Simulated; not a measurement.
# Y_Ga in GaN (F-43m), charge +1, part 2 of 2

Aim: the structure, spin and electronic states of Y_Ga in GaN (F-43m) with charge +1. The model is a cell of 54 host atoms with 1 Ga taken out and 1 Y put in.

Plane-wave PAW DFT, r2SCAN; relaxation and single points of a defect supercell at fixed charge in a uniform background.

So far: The starting structure; Geometry, r2SCAN.

### Step 3. Single point on the relaxed structure

Level of this step: plane-wave PAW DFT, r2SCAN; single point of a charged defect supercell on the structure relaxed with r2SCAN; PAW set soft_1.

This run also reports how far each state near the gap is spread, and the spin density at the nuclei.

qp1_M1.point/input.yaml

```yaml
crystal:
  checkpoint: "../qp1_M1.relax.run"
  host: checkpoint
total_charge: 1
basis:
  ecutwfc: 500
  xc_grid: 2
hamiltonian:
  xc: r2scan
  pseudopotentials: { kind: paw, paw: { folder: soft_1 } }
kpoints:
  mp_grid: { grid: [2, 2, 2], shift: [0.5, 0.5, 0.5] }
magnetization:
  spin_polarized: true
  initial_magnetization: 1
  spin_locking: { lock_magnetization: hard }
scf:
  occupations: { method: fixed }
  max_iter: 100
output:
  forces: true
  eigenvalues: true
  charged_corrections:
    epsilon: 6.0
    static_epsilon: 10.56
    defect_position: [0.333333, 0.666667, 0.666667]
  eigenstates: { localisation: true }
  populations: true
  efg: {}
checkpoint:
  read: "../qp1_M1.relax.run"
  write: "../qp1_M1.point.run"
  compress: false
  write_wavefunctions: false
  write_every: 100000
```

On the command line:

```sh
dft run input.yaml --threads 4 --pin off --max-ram 7536MiB --backend cpu --events-out ev --progress --plain --runs-dir out
```

Numbers of over 12 decimals in the logs are rounded to 6 here.

Log:

```text
[...]
crystal.checkpoint: the structure is that of <dir>, a `relax` run, at its step 8: its result, under r2scan at a charge of 1 e; 54 atoms read, 0 with a starting moment; crystal.structure_sha256 for this input is
Y: output.efg is read without spin–orbit coupling, which moves field gradients at and beside such atoms by some per cent and up to a factor of two; PAW files take it under magnetization.noncollinear and magnetization.spin_orbit
[...]
Crystal: 54 atoms, lattice volume = 614.353 Å³
Basis set: ecut = 500 eV, 15593 PW (Γ), exchange–correlation on 144×144×144 points (8 copies of the dense FFT grid, shifted against one another)
Bands: 296, of which v1, the nominal top of the filled ones, is band 242 counted from 1 (241 counted from 0)
Symmetry: 1 space group operations
[...]
k-points: 4 of 8 (time reversal used)
[...]
Stability of the state it starts from, as read at its close in the collinear treatment: not read, because the mixer in use, unlike msr1, does not test its closes by its own steps (another_mixer); its run was given moments
Starting moments: Σ|m| = 1 μB on 54 of 54 sites; this step starts from the density that it was given
[...]
SCF iter   1: F=—  HF=-112841.639533 eV  |F-HF|=—  |Δ(HF+E_count)|=         —  Δρ=8.71e-7 (↑8.48e-7 ↓8.71e-7)  dr2=1.07e-8  dr2_τ=9.23e-11  dr2_m=1.24e-11  M=1.000 μB ∫|m|=1.218 μB  β_m=1.20  ethr=7.02e-12  ⟨swp⟩=3.0  Hψ=5846  notcnv=0
[...]
SCF iter   2: F=-112841.639533 eV  HF=-112841.639533 eV  |F-HF|=6.13e-9  |Δ(HF+E_count)|=   5.63e-9  Δρ=6.72e-7 (↑6.72e-7 ↓6.70e-7)  dr2=6.68e-9  dr2_τ=5.42e-11  dr2_m=8.08e-13  M=1.000 μB ∫|m|=1.218 μB  ethr=2.22e-12  ⟨swp⟩=2.0  Hψ=4316  notcnv=0
SCF 1 converged in 2 iterations: F = -112841.639533 eV  dr2 = 6.68e-9
[...]
this state was not tested for a lower state beside it, because the mixer in use, unlike msr1, does not test its closes by its own steps (another_mixer; see scf.mixing.algorithm and scf.lower_state_search)
SCF converged after 2 iterations
Magnetization: 1.0000 μB (242.0000 up, 241.0000 down)
Absolute magnetization: 1.2198 μB (∫|ρ↑−ρ↓|, with the PAW one-centre terms)
[...]
Per-site moments (μB) at R_I (Å): [(0.000611963, 0.803234), (0.026133, 0.803234), (0.000675865, 0.803322), [... 51 left out ...]
Free energy (F): -112841.639533 eV
[...]
Internal energy: -112841.639533 eV  (E = F + TS)
E sigma→0 (E₀):  -112841.639533 eV
Fermi energy:    9.583910 (↑ 9.520425, ↓ 9.583910) eV
[...]
--- Forces (eV/Å), atoms counted from 1 ---
  atom   1  Ga    -0.00020474    -0.00092501    -0.00006547
  atom   2  N     -0.00023968    -0.00008025    -0.00061897
  [... 15 atoms left out ...]
  atom  18  N     -0.00018225     0.00038722    -0.00041992
  [... 4 atoms left out ...]
  atom  23  Ga    -0.00262004     0.00132812    -0.00227974
  [... 6 atoms left out ...]
  atom  30  N      0.00017513     0.00142584    -0.00032894
  atom  31  Ga    -0.00210377    -0.00087492     0.00173532
  [... 2 atoms left out ...]
  atom  34  N     -0.00034710     0.00007588     0.00003296
  atom  35  Y      0.00041844     0.00302469     0.00258089
  atom  36  N      0.00144050     0.00134376     0.00136705
  [... 10 atoms left out ...]
  atom  47  Ga     0.00079436     0.00059945     0.00068188
  [... 3 atoms left out ...]
  atom  51  Ga     0.00030894    -0.00010358     0.00058370
  [... 1 atom left out ...]
  atom  53  Ga     0.00081479    -0.00128989    -0.00228018
  [... 1 atom left out ...]
  max |Σ_I F_I| component: 4.42e-3 eV/Å
--- PAW observables at the nuclei: V_zz in 10²¹ V/m², potentials from the cell's mean, atoms counted from 1 ---
  [... 34 lines on atoms farther from the defect left out ...]
  atom  18  N  V_zz =    -4.158112   η = 0.0749   by run symmetry: allowed
            electrostatic potential = -518.612825 V   contact ρ = 1412.653057 e/Å³   contact ρ_s (e/Å³): all electrons +0.090736, valence +0.210572
  [... 8 lines on atoms farther from the defect left out ...]
  atom  23  Ga V_zz =    +1.733091   η = 0.7992   by run symmetry: allowed
[...]
atom  30  N  V_zz =    -3.984207   η = 0.0615   by run symmetry: allowed
[...]
atom  31  Ga V_zz =    +1.935200   η = 0.5449   by run symmetry: allowed
[...]
atom  34  N  V_zz =    -4.247373   η = 0.0807   by run symmetry: allowed
[...]
atom  35  Y  V_zz =    +0.344784   η = 0.1881   by run symmetry: allowed
[...]
atom  36  N  V_zz =    -5.205948   η = 0.0507   by run symmetry: allowed
[...]
atom  47  Ga V_zz =    -2.177220   η = 0.1137   by run symmetry: allowed
[...]
atom  51  Ga V_zz =    -2.166502   η = 0.1563   by run symmetry: allowed
[...]
atom  53  Ga V_zz =    +1.873276   η = 0.6226   by run symmetry: allowed
[...]
--- Charged-cell corrections in eV (Makov–Payne, q = +1.000 e, ε = 6.000 of the electrons, 10.560 with the ions) ---
[...]
E_corr1          = +0.407697  (monopole, q²α_M/2εL)
  F Makov-Payne    = n/a  (the rows are of the electrons' constant alone; dft place-levels tells what screens the charge)
[...]
--- Band table (eV; the first three rows and the last of 8) ---
[...]
[... further k-points left out ...]
--- Löwdin populations: 54 sites ---
  site symbol       q [e]    m [muB]
     0     Ga     12.1503    -0.0041
     1      N      5.7866     0.0345
  [... 15 atoms left out ...]
    17      N      5.7679     0.1082
  [... 4 atoms left out ...]
    22     Ga     12.1620    -0.0026
  [... 6 atoms left out ...]
    29      N      5.7662     0.1165
    30     Ga     12.1622    -0.0028
  [... 2 atoms left out ...]
    33      N      5.7688     0.1036
    34      Y      9.9605     0.0249
    35      N      5.7891     0.0118
  [... 10 atoms left out ...]
    46     Ga     12.1631    -0.0081
  [... 3 atoms left out ...]
    50     Ga     12.1630    -0.0075
  [... 1 atom left out ...]
    52     Ga     12.1621    -0.0027
  [... 1 atom left out ...]
  spilling = 0.001656 (of n_electrons = 483.000000)
```

Elapsed: 2.1 min, on 4 threads of Arm Neoverse V1, shared host; peak memory 4.8 GiB.

From eigenstates.tsv, first k-point; energies on the run's zero. The participation number counts the atoms that a state is spread over, of 54; bands count from 0.

| spin | band | energy (eV) | occupation | participation | largest share on | share |
| --- | --- | --- | --- | --- | --- | --- |
| down | 235 | 9.019 | 1.00 | 27.3 | N12 | 0.09 |
| down | 236 | 9.035 | 1.00 | 27.0 | N16 | 0.09 |
| down | 237 | 9.131 | 1.00 | 7.5 | N36 | 0.32 |
| down | 238 | 9.291 | 1.00 | 16.2 | N34 | 0.17 |
| down | 239 | 9.310 | 1.00 | 16.1 | N30 | 0.18 |
| down | 240 | 9.584 | 1.00 | 35.0 | N32 | 0.04 |
| down | 241 | 9.603 | 0.00 | 34.9 | N24 | 0.04 |
| down | 242 | 12.559 | 0.00 | 52.6 | N8 | 0.02 |
| down | 243 | 14.050 | 0.00 | 39.7 | Y35 | 0.08 |
| down | 244 | 14.249 | 0.00 | 41.0 | Y35 | 0.08 |
| down | 245 | 14.250 | 0.00 | 41.2 | Y35 | 0.08 |
| up | 236 | 8.927 | 1.00 | 23.8 | N34 | 0.10 |
| up | 237 | 9.084 | 1.00 | 7.2 | N36 | 0.34 |
| up | 238 | 9.143 | 1.00 | 24.5 | N30 | 0.12 |
| up | 239 | 9.155 | 1.00 | 24.3 | N34 | 0.11 |
| up | 240 | 9.504 | 1.00 | 33.4 | N14 | 0.04 |
| up | 241 | 9.520 | 1.00 | 33.4 | N6 | 0.04 |
| up | 242 | 12.534 | 0.00 | 52.6 | N8 | 0.02 |
| up | 243 | 14.037 | 0.00 | 39.7 | Y35 | 0.08 |
| up | 244 | 14.237 | 0.00 | 40.2 | Y35 | 0.08 |
| up | 245 | 14.238 | 0.00 | 40.1 | Y35 | 0.08 |
| up | 246 | 14.361 | 0.00 | 51.0 | N10 | 0.03 |

Valence electrons by atom (Löwdin), nearest atoms first, with the excess over far atoms of the same element, which can also hold differences between inequivalent host sites (the log counts sites from 0):

```csv
atom,distance from the centre (Å),electrons,excess
Y35,0.06,9.960,-
N36,2.10,5.789,0.002
N34,2.18,5.769,-0.018
N18,2.19,5.768,-0.019
N30,2.19,5.766,-0.021
Ga53,3.21,12.162,0.015
Ga31,3.21,12.162,0.015
Ga23,3.21,12.162,0.015
```

The largest moments in the atoms' spheres: N30 0.09, N18 0.08, N34 0.08, N42 0.06, N20 0.06, N50 0.06 μB.

Contact couplings A = (2/3) μ0 ge μB gN μN ρs / (2S h), for each element's most abundant magnetic isotope:

```csv
atom,isotope,distance from the centre (Å),contact spin density (e/Å³),A (MHz)
Ga25,69Ga,3.23,-0.347,-55.4
Ga47,69Ga,3.23,-0.346,-55.1
Ga37,69Ga,5.51,-0.333,-53.1
Ga13,69Ga,3.23,-0.331,-52.8
Ga5,69Ga,3.23,-0.325,-51.8
Ga51,69Ga,3.22,-0.320,-51.1
Ga21,69Ga,3.23,-0.316,-50.4
Ga29,69Ga,3.23,-0.273,-43.6
Ga41,69Ga,5.51,-0.270,-43.1
Ga49,69Ga,5.51,-0.270,-43.0
```

From the caveats of place-levels on the r2SCAN run of this state at a 2×2×2 shifted mesh, each cut to its opening words:

- charge +1 (1 μB): it parts from the run at its places by a charge that spreads by about 2.4 Å along one vector (1.3 Å or more is wide), by its potential at epsilon 6, taken for [...]
- charge +1 (1 μB): a band-filling correction moves a carrier to the host's band edge, which changes its energy by -0.272 eV
- charge +1 (1 μB): its alignment with the host at atomic sites is doubtful: the mean over the far sites moves by +0.0504 eV from their farther parts to their nearer, more than [...]
- charge +1 (1 μB): filled levels lie above empty ones at the fixed electron count
- charge +1 (1 μB): flagged: stability check not made

### Step 4. What came out

* charge: +1
* total moment: 1.00 μB, locked in the input
* energy gained in the first finished relaxation of this state as set up: 3.44 eV, from the randomly displaced start
* largest displacement from the ideal sites: 0.24 Å
* neighbours of Y35: N 2.16, N 2.17, N 2.17, N 2.17, Ga 3.18, Ga 3.19, Ga 3.19, Ga 3.23, Ga 3.23, Ga 3.23, Ga 3.23, Ga 3.23, Ga 3.23 Å
* move of Y35 off its site: 0.06 Å
* states at the filling edge: highest filled above lowest empty
* largest moment in an atom's sphere: 0.09 μB on N30; 1 other comes within a tenth of that

At charge +1 the cell relaxes by 3.44 eV from its start (a figure that depends in part on that start) in its first finished relaxation; after the last one (r2SCAN) atoms stand up to 0.24 Å from the ideal sites. place-levels (r2SCAN) holds charge +1 at 1 μB, and puts (+1/0) at -0.02 eV (with band filling) above the valence top, with a gap of 2.17 eV. The energy fell by 3.445 eV from the randomly displaced start; against the sites as typed, N30 ends farthest off, by 0.24 Å, once the mean shift is taken out. Against a neutral run at the same places, place-levels reads the difference in charge as wide (2.37 Å where it is widest against the cell, wide from 1.35 Å); the carrier so read can be that of either run. Under r2SCAN at a 2×2×2 shifted mesh, the highest filled level lies above the lowest empty one, over k-points or spin channels, which fixed occupations don't describe. Under r2SCAN at a 2×2×2 shifted mesh, the place-levels run that reads this state adds a band-filling term of -0.27 eV, which it does where it finds carriers beyond a band edge of the host. Under r2SCAN the spin or a carrier reads as spread out; as far as it is, those hyperfine couplings shrink as the cell grows and aren't those of a centre alone. Limits: r2SCAN makes the gap too small and tends to spread out bound carriers.

[Logs are printed without paths, hosts, clocks, repeated set-up lines and the standing remarks that a program may print on its own settings, such as how far it seeks lower states.]

[Hosts, paths, dates, database ids (printed as entryN), source tags and the programs' standing remarks are cut or masked in the printed files.]

[A defect's name tells the site on which it was built; relaxed atoms can leave that site.]

[For some hosts the program warned that the k-mesh of the response run may be too coarse for force constants and the static dielectric constant; such warnings are not shown here.]
